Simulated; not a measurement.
## Lattice dynamics of Pa (I4/mmm, 1 atom in the cell)

Wanted: phonon frequencies of Pa (I4/mmm, 1 atom in the cell) and what follows from them.

Calculated with an electronic-structure code; DFT PBEsol, scalar-relativistic, plane waves, PAW.

Most raw output is cut from this account.

### Step 1. Set-up

It takes space group I4/mmm (No. 139, tetragonal). The conventional cell has a = 3.925 Å, b = 3.925 Å, c = 3.238 Å, α = 90.00°, β = 90.00°, γ = 90.00°. Nearest to Pa lie 10 Pa at 3.21 to 3.24 Å.

### Step 2. Bringing the structure to rest

The volume is held at the value of the starting cell, while the atoms and the shape relax as far as symmetry allows.

Input file input.yaml:

```yaml
crystal:
  lattice:
    - [-1.9625, 1.9625, 1.619]
    - [1.9625, -1.9625, 1.619]
    - [1.9625, 1.9625, -1.619]
  atoms:
    - { symbol: Pa, position: [0.0, 0.0, 0.0] }
kpoints:
  mp_grid: { grid: [16, 16, 16] }
hamiltonian:
  xc: pbesol
scf:
  occupations: { method: gaussian, width: 0.1 }
output:
  forces: true
  stress: true
  eigenvalues: true
relax:
  adjacent_minimum: "off"
  f_tol: 0.005
  max_steps: 80
  cell: { stress_tol: 0.05, fix: [volume] }
```

Started as:

```
$ dft run input.yaml --threads 8 --pin off --max-ram 16384MiB --backend cpu --events-out ev --progress --plain --runs-dir out
```

The job ended after 3 s (8 threads of Intel Xeon 6975P-C (Granite Rapids), shared host; peak memory 0.55 GiB; 19 s of CPU time).

The steps of the relaxation:

```
step  energy less that of the first step (eV)  largest force component (eV/Å)  pressure (GPa)  volume (Å³)
   1                                   0.0000                          0.0000           -6.10        24.94
   2                                  -0.0018                          0.0000           -6.01        24.94
   3                                  -0.0031                          0.0000           -6.08        24.94
   4                                  -0.0031                          0.0000           -6.08        24.94
  5*                                  -0.0031                          0.0000           -6.08        24.94
```

Relaxation steps marked * repeat the geometry before them on a plane-wave basis chosen anew for their cell, so energy and pressure can jump there.

```
conventional cell, symmetrised  before  after  change
                         a (Å)   3.925  3.950  +0.6 %
                         b (Å)   3.925  3.950  +0.6 %
                         c (Å)   3.238  3.197  -1.3 %
              volume (Å³/atom)   24.94  24.94  +0.0 %
```

The relaxed structure:

```xyz
1
Lattice="-1.9752 1.9752 1.5983 1.9752 -1.9752 1.5983 1.9752 1.9752 -1.5983" Properties=species:S:1:pos:R:3 pbc="T T T"
Pa    0.0000    0.0000    0.0000
```

This step gave:

| Quantity | Value |
| --- | --- |
| pressure | -6.081 GPa |
| volume per atom | 24.94 Å³ |
| gap on the k-mesh | 0 eV |

In this step the volume went from 24.94 to 24.94 Å³/atom.

### Step 3. Tight relaxation

At the same fixed volume the relaxation is repeated with tight tolerances, on the k mesh and occupations of the phonon run that follows.

input.yaml, the sections that differ from step 2:

```yaml
crystal:
  lattice:
    - [-1.9751668533, 1.9751668533, 1.5983011135]
    - [1.9751668533, -1.9751668533, 1.5983011135]
    - [1.9751668533, 1.9751668533, -1.5983011135]
  atoms:
    - { symbol: Pa, position: [0.0, 0.0, 0.0] }
scf:
  occupations: { method: methfessel_paxton, width: 0.2 }
relax:
  adjacent_minimum: "off"
  f_tol: 0.001
  max_steps: 60
  cell: { stress_tol: 0.01, fix: [volume] }
# kpoints, hamiltonian, output: as in step 2
```

It took 2.3 s on 8 threads; peak memory 0.54 GiB; 14 s of CPU time.

Little changed from the start: no atom moved by 0.005 Å and no cell edge by 0.1 %.

This step gave:

| Property | Result |
| --- | --- |
| pressure | -6.098 GPa |

The forces vanish by symmetry. The volume is held at 24.94 Å³/atom, so a pressure of -6.10 GPa remains at this level.

### Step 4. Response at finite wavevector

Stability and thermal properties need the whole zone. Linear response on a 4×4×4 q mesh gives force constants as far as a supercell of that size would.

Input file input.yaml:

```yaml
crystal:
  lattice:
    - [-1.974970937, 1.974970937, 1.5986182309]
    - [1.974970937, -1.974970937, 1.5986182309]
    - [1.974970937, 1.974970937, -1.5986182309]
  atoms:
    - { symbol: Pa, position: [0.0, 0.0, 0.0] }
kpoints:
  mp_grid: { grid: [16, 16, 16] }
hamiltonian:
  xc: pbesol
scf:
  occupations: { method: methfessel_paxton, width: 0.2 }
output:
  eigenvalues: true
phonons:
  method: dfpt
  qmesh: [4, 4, 4]
  temperatures: { t_max: 400, t_step: 50 }
  qpath:
    path:
      - [[0.0, 0.0, 0.0], [0.0, 0.0, 0.5], [-0.5, 0.5, 0.5], [0.0, 0.0, 0.0], [0.41379782, 0.41379782, -0.41379782]]
      - [[-0.41379782, 0.58620218, 0.41379782], [-0.5, 0.5, 0.5]]
      - [[0.0, 0.0, 0.5], [0.25, 0.25, 0.25], [0.0, 0.5, 0.0], [0.0, 0.0, 0.0]]
    npoints: 10
```

Elapsed: 1.7 min, on 8 threads; peak memory 4.1 GiB; 12 min of CPU time.

Numbers from this step:

```
sum-rule residual before enforcement                    : 5.60e-5 eV/Å²
lowest frequency on the path                            : 0 cm⁻¹
highest frequency on the path or at a solved wavevector : 119.2 cm⁻¹
mean frequency                                          : 78.6 cm⁻¹
Debye temperature (second moment)                       : 151 K
logarithmic mean frequency                              : 74.9 cm⁻¹
lowest mode on the q mesh (acoustic modes at Γ apart)   : 5.66 cm⁻¹
zero-point energy per atom                              : 14.62 meV
heat capacity at 300 K                                  : 24.63 J/(mol atoms K)
vibrational entropy at 300 K                            : 50.62 J/(mol atoms K)
```

Frequencies (cm⁻¹) solved at each irreducible wavevector; negative means imaginary. Frequencies by wavevector, by row:

```
q in reciprocal lattice units  star  mode 1  mode 2  mode 3
                        0 0 0     1       0       0       0
                     0 0 0.25     4    15.9    51.5      75
                     0 0 -0.5     2     5.7    67.6    92.9
                     0 0.25 0     8    52.4      59    90.7
                  0 0.25 0.25    16    57.4      86     100
                     0 -0.5 0     4    60.1    66.5   119.2
                  0 -0.5 0.25     8    67.9    87.9   113.7
               0.25 0.25 0.25     2    83.4    83.4   117.4
              0.25 0.25 -0.25     2    87.2    87.2     109
               0.25 -0.5 -0.5     8    82.8    88.7   108.2
              0.25 -0.25 0.25     4    58.5    72.4    85.1
              0.25 -0.25 -0.5     4    71.6      80    80.6
               -0.5 -0.5 -0.5     1    81.9    85.1    85.1
```

Interpolated from a 4×4×4 q mesh. Phonon branches along the path, in cm⁻¹:

```
     point  branch 1  branch 2  branch 3
         Γ         0         0         0
   halfway        16        52        75
         X         6        68        93
   halfway        72        80        81
         M        82        85        85
   halfway        58        72        85
         Γ         0         0         0
   halfway        78        78       102
         Z        90        90       100
jump to Z0        90        90       100
   halfway        87        87        88
         M        82        85        85
 jump to X         6        68        93
   halfway        51        96        96
         P        83        83       117
   halfway        75        76       117
         N        60        66       119
   halfway        52        59        91
         Γ         0         0         0
```

The phonon density of states has structure finer than the step of the table below, so its rows give means over 5 cm⁻¹, whole bins alone (the curve runs from 0.5 to 120 cm⁻¹). Peaks (cm⁻¹: height): 67.5: 0.0680, 85.5: 0.0813, 114.5: 0.0552.

Tetrahedra on a 28×28×24 mesh, mean over bins of 1 cm-1. Interpolated from a 4×4×4 q mesh. Phonon density of states against wavenumber; means over each step:

```
wavenumber (cm⁻¹)  phonon density of states (1/cm⁻¹/cell)
                5                                  1.1e-4
               10                                  7.0e-4
               15                                 0.00216
               20                                 0.00389
               25                                 0.00503
               30                                 0.00636
               35                                 0.00798
               40                                 0.00996
               45                                  0.0125
               50                                  0.0160
               55                                  0.0213
               60                                  0.0328
               65                                  0.0513
               70                                  0.0572
               75                                  0.0490
               80                                  0.0526
               85                                  0.0728
               90                                  0.0613
               95                                  0.0295
              100                                  0.0163
              105                                  0.0186
              110                                  0.0250
              115                                  0.0429
```

Second derivatives of the energy by pair, one row for each kind of neighbour of each atom listed. Each entry sums the pair over the periodic images of the supercell that the q mesh stands for, and in a polar crystal it holds the long-range dipole part too. Force constants by pair, by row:

```
atom  neighbour  distance (Å)  third of the trace (eV/Å²)  along the pair's line (eV/Å²)
 Pa1     itself             0                       5.648                              –
 Pa1         Pa         3.197                     -0.8112                         -1.628
 Pa1         Pa         3.218                       -0.39                         -1.163
 Pa1         Pa          3.95                     -0.0372                        -0.3551
 Pa1         Pa         5.082                      -0.018                        -0.0648
 Pa1         Pa          5.55                      0.0345                         0.0982
 Pa1         Pa         5.586                      0.0205                         0.0549
 Pa1         Pa         6.394                     -0.1758                        -0.3305
 Pa1         Pa         6.436                     -0.1622                        -0.4251
```

Harmonic thermodynamic functions per atom, from the density of states. Interpolated from a 4×4×4 q mesh. Thermodynamic functions, by row:

```
T (K)  F_vib (meV/atom)  S (J/mol-atom/K)  C_V (J/mol-atom/K)
    0             14.62                 0                   0
   50             12.75             10.68               16.48
  100              3.41             24.44               22.31
  200            -31.21             40.71               24.24
  300            -78.87             50.62               24.63
  400            -135.2             57.73               24.76
```

Harmonic mean-square displacement, third of the trace. Interpolated from a 4×4×4 q mesh. Mean square displacements, by row:

```
T (K)  Pa1 U_eq (Å²)
    0        0.00105
  100        0.00287
  300        0.00816
  600        0.01624
```

Symmetry leaves 13 wavevectors to solve. The lowest mode among them, the acoustic zeros apart, lies at q = (0, 0, -0.5) and is real, 5.7 cm⁻¹.

### Step 5. Outcome

```
space group after relaxation (within 0.01 Å)            : I4/mmm
volume per atom                                         : 24.9 Å³
electronic character                                    : no gap on this mesh
lowest mode on the q mesh (acoustic modes at Γ apart)   : 5.7 cm⁻¹
highest frequency on the path or at a solved wavevector : 119 cm⁻¹
zero-point energy per atom                              : 14.6 meV
heat capacity at 300 K                                  : 24.6 J/(mol atoms K)
vibrational entropy at 300 K                            : 50.6 J/(mol atoms K)
Debye temperature (second moment)                       : 151 K
imaginary modes on the 4×4×4 q mesh                     : none
```

The structure is a minimum as far as tested: no mode is imaginary at the 13 irreducible wavevectors of the 4×4×4 mesh, and the softest away from the acoustic zeros lies at 6 cm⁻¹. The volume was held at that of the database entry and not relaxed, so the modes belong to a cell under -6.10 GPa at this level. With no gap, or one that is small against the smearing, the frequencies hang on the k mesh and the smearing, most of all near Kohn anomalies. Spin-orbit coupling is left out, which can matter for the heavy elements here. These are harmonic frequencies at zero temperature: anharmonic shifts, linewidths and thermal expansion are left out.

[Logs are printed without paths, hosts, clocks, repeated set-up lines and the standing remarks that a program may print on its own settings, such as how far it seeks lower states.]

[Hosts, paths, dates, database ids (printed as entryN), source tags and the programs' standing remarks are cut or masked in the printed files.]
